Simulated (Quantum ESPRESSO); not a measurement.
**Grüneisen parameters and expansion of AgBr (Fm-3m)**

Wanted: mode Grüneisen parameters of AgBr and a free-energy fit over volumes.

What experiment has found for this phase:
- volume expansion coefficient 102.3 1e-6/K near room temperature (given in “Descriptors for thermal expansion in solids”, 2017, arXiv:1701.03966)

Program: Quantum ESPRESSO 7.5. Level of theory: DFT PBE+D3(BJ), scalar-relativistic, plane waves, GBRV ultrasoft pseudopotentials. Results are calculated unless marked as measured.

The database entry behind the starting cell differs from later determinations by our own check (about 0.6 % short of the room-temperature cell), so it need not match the best structure at ambient conditions.

### Step 1. Set-up

Symmetry: Fm-3m, No. 225, cubic system. The conventional cell has a = 5.740 Å, b = 5.740 Å, c = 5.740 Å, α = 90.00°, β = 90.00°, γ = 90.00°. Ag has 6 Br at 2.87 Å nearest. Nearest to Br lie 6 Ag at 2.87 Å. Farther neighbours and most contacts between anions are not listed.

### Step 2. Probe on a coarse mesh

Before spending time, one coarse run tells the gap and the pressure of the starting cell.

probe.in

```
 &control
    calculation='scf',
    prefix='x',
    outdir='./tmp',
    pseudo_dir='./pseudo',
    tprnfor=.true.,
    tstress=.true.,
    verbosity='high',
 /
 &system
    ibrav=0,
    nat=2,
    ntyp=2,
    ecutwfc=40.0,
    ecutrho=240.0,
    occupations='smearing',
    smearing='gaussian',
    degauss=0.01,
    vdw_corr='grimme-d3',
    dftd3_version=4,
    dftd3_threebody=.false.,
 /
 &electrons
    conv_thr=1.0d-07,
    mixing_beta=0.7,
    electron_maxstep=100,
 /
ATOMIC_SPECIES
 Ag    107.8682  Ag.upf
 Br     79.9040  Br.upf
CELL_PARAMETERS angstrom
     0.000000000    2.870150000    2.870150000
     2.870150000    0.000000000    2.870150000
     2.870150000    2.870150000    0.000000000
ATOMIC_POSITIONS crystal
 Ag     0.000000000   0.000000000   0.000000000
 Br     0.500000000   0.500000000   0.500000000
K_POINTS automatic
 6 6 6 0 0 0
```

On the command line:

```console
> OMP_NUM_THREADS=1 mpirun -n 8 pw.x -nk 8 -in probe.in > probe.out
```

What it wrote:

```text
Program PWSCF v.7.5

     This program is part of the open-source Quantum ESPRESSO suite
     for quantum simulation of materials; please cite
         "P. Giannozzi et al., J. Phys.:Condens. Matter 21 395502 (2009);
         "P. Giannozzi et al., J. Phys.:Condens. Matter 29 465901 (2017);
         "P. Giannozzi et al., J. Chem. Phys. 152 154105 (2020);
     in publications or presentations arising from this work. More details at

     Message from routine setup:
     using ibrav=0 with symmetry is DISCOURAGED, use correct ibrav instead

     G-vector sticks info
     --------------------
     sticks:   dense  smooth     PW     G-vecs:    dense   smooth      PW
     Sum         967     649    199                19987    10969    1917

     Using Slab Decomposition

     bravais-lattice index     =            0
     lattice parameter (alat)  =       7.6704  a.u.
     unit-cell volume          =     319.1100 (a.u.)^3
     number of atoms/cell      =            2
     number of atomic types    =            2
     number of electrons       =        26.00
     number of Kohn-Sham states=           17
     kinetic-energy cutoff     =      40.0000  Ry
     charge density cutoff     =     240.0000  Ry
     scf convergence threshold =      1.0E-07
     mixing beta               =       0.7000
     number of iterations used =            8  plain     mixing
     Exchange-correlation=  SLA  PW   PBX  PBC
                           (   1   4   3   4   0   0   0)

     celldm(1)=   7.670408  celldm(2)=   0.000000  celldm(3)=   0.000000
     celldm(4)=   0.000000  celldm(5)=   0.000000  celldm(6)=   0.000000

     crystal axes: (cart. coord. in units of alat)
               a(1) = (   0.000000   0.707107   0.707107 )
               a(2) = (   0.707107   0.000000   0.707107 )
               a(3) = (   0.707107   0.707107   0.000000 )

     reciprocal axes: (cart. coord. in units 2 pi/alat)
               b(1) = ( -0.707107  0.707107  0.707107 )
               b(2) = (  0.707107 -0.707107  0.707107 )
               b(3) = (  0.707107  0.707107 -0.707107 )

     PseudoPot. # 1 for Ag read from file:
     ./pseudo/Ag.upf
     Pseudo is Ultrasoft + core correction, Zval = 19.0
     Using radial grid of  887 points,  6 beta functions with:
                l(1) =   0
                l(2) =   0
                l(3) =   1
                l(4) =   1
                l(5) =   2
                l(6) =   2
     Q(r) pseudized with  6 coefficients,  rinner =    1.300   1.300   1.300
                                                       1.300   1.300

     PseudoPot. # 2 for Br read from file:
     ./pseudo/Br.upf
     Pseudo is Ultrasoft + core correction, Zval =  7.0
     Using radial grid of  879 points,  6 beta functions with:
                l(1) =   0
                l(2) =   0
                l(3) =   1
                l(4) =   1
                l(5) =   2
                l(6) =   2
     Q(r) pseudized with  8 coefficients,  rinner =    1.100   1.100   1.100
                                                       1.100   1.100

     atomic species   valence    mass     pseudopotential
     Ag               19.00   107.86820     Ag( 1.00)
     Br                7.00    79.90400     Br( 1.00)

     48 Sym. Ops., with inversion, found

                                    s                        frac. trans.

      isym =  1     identity

 cryst.   s( 1) = (     1          0          0      )
                  (     0          1          0      )
                  (     0          0          1      )

 cart.    s( 1) = (  1.0000000 -0.0000000  0.0000000 )
                  ( -0.0000000  1.0000000  0.0000000 )
                  ( -0.0000000  0.0000000  1.0000000 )

      isym =  2     180 deg rotation - cart. axis [0,0,1]

 cryst.   s( 2) = (     0          1         -1      )
                  (     1          0         -1      )
                  (     0          0         -1      )

 cart.    s( 2) = ( -1.0000000  0.0000000  0.0000000 )
                  (  0.0000000 -1.0000000  0.0000000 )
                  (  0.0000000 -0.0000000  1.0000000 )

      isym =  3     180 deg rotation - cart. axis [0,1,0]

 cryst.   s( 3) = (     0         -1          1      )
                  (     0         -1          0      )
                  (     1         -1          0      )

 cart.    s( 3) = ( -1.0000000 -0.0000000 -0.0000000 )
                  (  0.0000000  1.0000000 -0.0000000 )
                  (  0.0000000  0.0000000 -1.0000000 )

      isym =  4     180 deg rotation - cart. axis [1,0,0]

 cryst.   s( 4) = (    -1          0          0      )
                  (    -1          0          1      )
                  (    -1          1          0      )

 cart.    s( 4) = (  1.0000000  0.0000000 -0.0000000 )
                  ( -0.0000000 -1.0000000 -0.0000000 )
                  ( -0.0000000 -0.0000000 -1.0000000 )

      isym =  5     180 deg rotation - cart. axis [1,1,0]

 cryst.   s( 5) = (    -1          0          1      )
[...]
cart.    s( 5) = ( -0.0000000  1.0000000 -0.0000000 )
[...]
isym =  6     180 deg rotation - cart. axis [1,-1,0]

 cryst.   s( 6) = (     0         -1          0      )
[...]
cart.    s( 6) = (  0.0000000 -1.0000000 -0.0000000 )
[...]
isym =  7      90 deg rotation - cart. axis [0,0,-1]

 cryst.   s( 7) = (     0          1          0      )
[...]
cart.    s( 7) = (  0.0000000  1.0000000  0.0000000 )
[...]
isym =  8      90 deg rotation - cart. axis [0,0,1]

 cryst.   s( 8) = (     1          0         -1      )
[...]
cart.    s( 8) = ( -0.0000000 -1.0000000  0.0000000 )
[...]
isym =  9     180 deg rotation - cart. axis [1,0,1]

 cryst.   s( 9) = (    -1          1          0      )
[...]
cart.    s( 9) = (  0.0000000  0.0000000  1.0000000 )
[...]
isym = 10     180 deg rotation - cart. axis [-1,0,1]

 cryst.   s(10) = (     0          0         -1      )
[...]
cart.    s(10) = ( -0.0000000  0.0000000 -1.0000000 )
[...]
isym = 11      90 deg rotation - cart. axis [0,1,0]

 cryst.   s(11) = (     0          0          1      )
[...]
cart.    s(11) = ( -0.0000000 -0.0000000  1.0000000 )
[...]
isym = 12      90 deg rotation - cart. axis [0,-1,0]

 cryst.   s(12) = (     1         -1          0      )
[...]
15.6764

     occupation numbers
     1.0000   1.0000   1.0000   1.0000   1.0000   1.0000   1.0000   1.0000
     1.0000   1.0000   1.0000   1.0000   1.0000   0.0000   0.0000   0.0000
     0.0000

          k =-0.3536-0.3536 0.3536 (  1380 PWs)   bands (ev):

   -81.9367 -45.4555 -45.4543 -45.4543  -6.4262   2.9346   4.0297   4.0297
     5.7160   5.7160   6.0580   8.2072   8.2072  11.9464  14.8040  14.9805
    14.9805

     occupation numbers
     1.0000   1.0000   1.0000   1.0000   1.0000   1.0000   1.0000   1.0000
     1.0000   1.0000   1.0000   0.9999   0.9999   0.0000   0.0000   0.0000
     0.0000

          k = 0.2357 0.0000-0.0000 (  1371 PWs)   bands (ev):

[...]
17.6082

     occupation numbers
[...]
0.0000

          k = 0.3536 0.1179-0.1179 (  1360 PWs)   bands (ev):

[...]
16.9475

     occupation numbers
[...]
0.0000

          k =-0.2357-0.4714 0.4714 (  1356 PWs)   bands (ev):

[...]
16.1096

     occupation numbers
[...]
0.0000

          k =-0.1179-0.3536 0.3536 (  1367 PWs)   bands (ev):

[...]
15.8113

     occupation numbers
[...]
0.0000

          k = 0.0000-0.2357 0.2357 (  1370 PWs)   bands (ev):

[...]
occupation numbers
[...]
k = 0.4714 0.0000-0.0000 (  1351 PWs)   bands (ev):

[...]
occupation numbers
[...]
k =-0.1179-0.5893 0.5893 (  1358 PWs)   bands (ev):

[...]
occupation numbers
[...]
k =-0.0000-0.4714 0.4714 (  1360 PWs)   bands (ev):

[...]
occupation numbers
[...]
k =-0.7071 0.0000 0.0000 (  1362 PWs)   bands (ev):

[...]
19.2787

     occupation numbers
[...]
0.0000

          k =-0.2357-0.4714 0.7071 (  1370 PWs)   bands (ev):

[...]
16.8857

     occupation numbers
[...]
0.0000

          k =-0.1179-0.3536 0.5893 (  1372 PWs)   bands (ev):

   -81.9367 -45.4553 -45.4546 -45.4544  -6.3809   3.6377   4.1793   4.2120
     5.6708   5.7350   5.9806   6.5232   7.1943  12.2967  14.1762  16.0462
    16.3984

     occupation numbers
     1.0000   1.0000   1.0000   1.0000   1.0000   1.0000   1.0000   1.0000
     1.0000   1.0000   1.0000   1.0000   1.0000   0.0000   0.0000   0.0000
     0.0000

          k =-0.7071 0.2357 0.0000 (  1368 PWs)   bands (ev):

   -81.9367 -45.4551 -45.4546 -45.4546  -6.3738   4.0655   4.1993   4.5274
     5.8194   5.8266   5.8289   5.9007   6.5725  11.2221  15.4804  16.4192
    16.4878

     occupation numbers
     1.0000   1.0000   1.0000   1.0000   1.0000   1.0000   1.0000   1.0000
     1.0000   1.0000   1.0000   1.0000   1.0000   0.0000   0.0000   0.0000
     0.0000

     the Fermi energy is     8.5703 ev

!    total energy              =    -342.56700635 Ry
     estimated scf accuracy    <          7.9E-09 Ry
     smearing contrib. (-TS)   =      -0.00000035 Ry
     internal energy E=F+TS    =    -342.56700600 Ry

     The total energy is F=E-TS. E is the sum of the following terms:
     one-electron contribution =    -192.60294694 Ry
     hartree contribution      =     105.28879172 Ry
     xc contribution           =     -55.18589637 Ry
     ewald contribution        =    -200.01322170 Ry
     DFT-D3 Dispersion         =      -0.05373271 Ry

     convergence has been achieved in   8 iterations

     Forces acting on atoms (cartesian axes, Ry/au):

     atom    1 type  1   force =     0.00000000    0.00000000    0.00000000
     atom    2 type  2   force =     0.00000000    0.00000000    0.00000000
     The non-local contrib.  to forces
     atom    1 type  1   force =    -0.00000000    0.00000000   -0.00000000
     atom    2 type  2   force =     0.00000000    0.00000000    0.00000000
     The ionic contribution  to forces
     atom    1 type  1   force =     0.00000000    0.00000000    0.00000000
     atom    2 type  2   force =     0.00000000   -0.00000000    0.00000000
     The local contribution  to forces
     atom    1 type  1   force =    -0.00000000   -0.00000000   -0.00000000
     atom    2 type  2   force =    -0.00000000   -0.00000000   -0.00000000
     The core correction contribution to forces
     atom    1 type  1   force =     0.00000000   -0.00000000   -0.00000000
     atom    2 type  2   force =    -0.00000000    0.00000000   -0.00000000
     The Hubbard contrib.    to forces
     atom    1 type  1   force =     0.00000000    0.00000000    0.00000000
     atom    2 type  2   force =     0.00000000    0.00000000    0.00000000
     The SCF correction term to forces
     atom    1 type  1   force =     0.00000000   -0.00000000   -0.00000000
     atom    2 type  2   force =     0.00000000    0.00000000    0.00000000

     DFT-D3 dispersion contribution to forces:
     atom    1 type  1   force =     0.00000000   -0.00000000   -0.00000000
     atom    2 type  2   force =    -0.00000000    0.00000000    0.00000000

     Total force =     0.000000     Total SCF correction =     0.000000

     DFT-D3 dispersion Force =     0.000000

     Computing stress (Cartesian axis) and pressure

          total   stress  (Ry/bohr**3)                   (kbar)     P=       -7.40
  -0.00005033   0.00000000  -0.00000000           -7.40        0.00       -0.00
   0.00000000  -0.00005033   0.00000000            0.00       -7.40        0.00
   0.00000000   0.00000000  -0.00005033            0.00        0.00       -7.40

     kinetic stress (kbar)  23353.34     -0.00     -0.00
                               -0.00  23353.34     -0.00
                               -0.00     -0.00  23353.34

     local   stress (kbar)  -4121.38     -0.00      0.00
                               -0.00  -4121.38      0.00
                                0.00      0.00  -4121.38

     nonloc. stress (kbar)    747.72      0.00      0.00
                                0.00    747.72      0.00
                                0.00      0.00    747.72

     hartree stress (kbar)  16178.87     -0.00     -0.00
                               -0.00  16178.87     -0.00
                               -0.00     -0.00  16178.87

     exc-cor stress (kbar)   4568.57      0.00     -0.00
                                0.00   4568.57      0.00
                               -0.00      0.00   4568.57

     corecor stress (kbar)  -9974.54     -0.00     -0.00
                               -0.00  -9974.54     -0.00
                               -0.00     -0.00  -9974.54

     ewald   stress (kbar) -30734.40      0.00      0.00
                                0.00 -30734.40      0.00
                                0.00      0.00 -30734.40

     hubbard stress (kbar)      0.00      0.00      0.00
                                0.00      0.00      0.00
                                0.00      0.00      0.00

     DFT-D   stress (kbar)    -25.58     -0.00     -0.00
[...]
XDM     stress (kbar)      0.00      0.00      0.00
[...]
dft-nl  stress (kbar)      0.00      0.00      0.00
                                0.00      0.00      0.00
                                0.00      0.00      0.00

     TS-vdW  stress (kbar)      0.00      0.00      0.00
                                0.00      0.00      0.00
                                0.00      0.00      0.00

     MDB     stress (kbar)      0.00      0.00      0.00
                                0.00      0.00      0.00
                                0.00      0.00      0.00

     3D-RISM stress (kbar)      0.00      0.00      0.00
                                0.00      0.00      0.00
                                0.00      0.00      0.00

     Writing all to output data dir ./tmp/x.save/ :
     XML data file, charge density, pseudopotentials, collected wavefunctions

   JOB DONE.
```

Elapsed: 3 s, on 8 MPI ranks of AMD EPYC 7B13 (Zen 3), shared host; 22 s of CPU time.

Numbers from this step:

```
volume per atom   : 23.64 Å³
pressure          : -0.7400 GPa
gap on the k-mesh : 0.6704 eV
```

The start is under -0.74 GPa at this level and looks like an insulator or semiconductor on this mesh.

[end of part 1 of 8]

[Logs are printed without paths, hosts, clocks, repeated set-up lines and the standing remarks that a program may print on its own settings, such as how far it seeks lower states.]

[Hosts, paths, dates, database ids (printed as entryN), source tags and the programs' standing remarks are cut or masked in the printed files.]

[A step with changed settings may run another functional than the one named; its input shows which.]

[Of the runs on displaced cells, only some may be shown.]
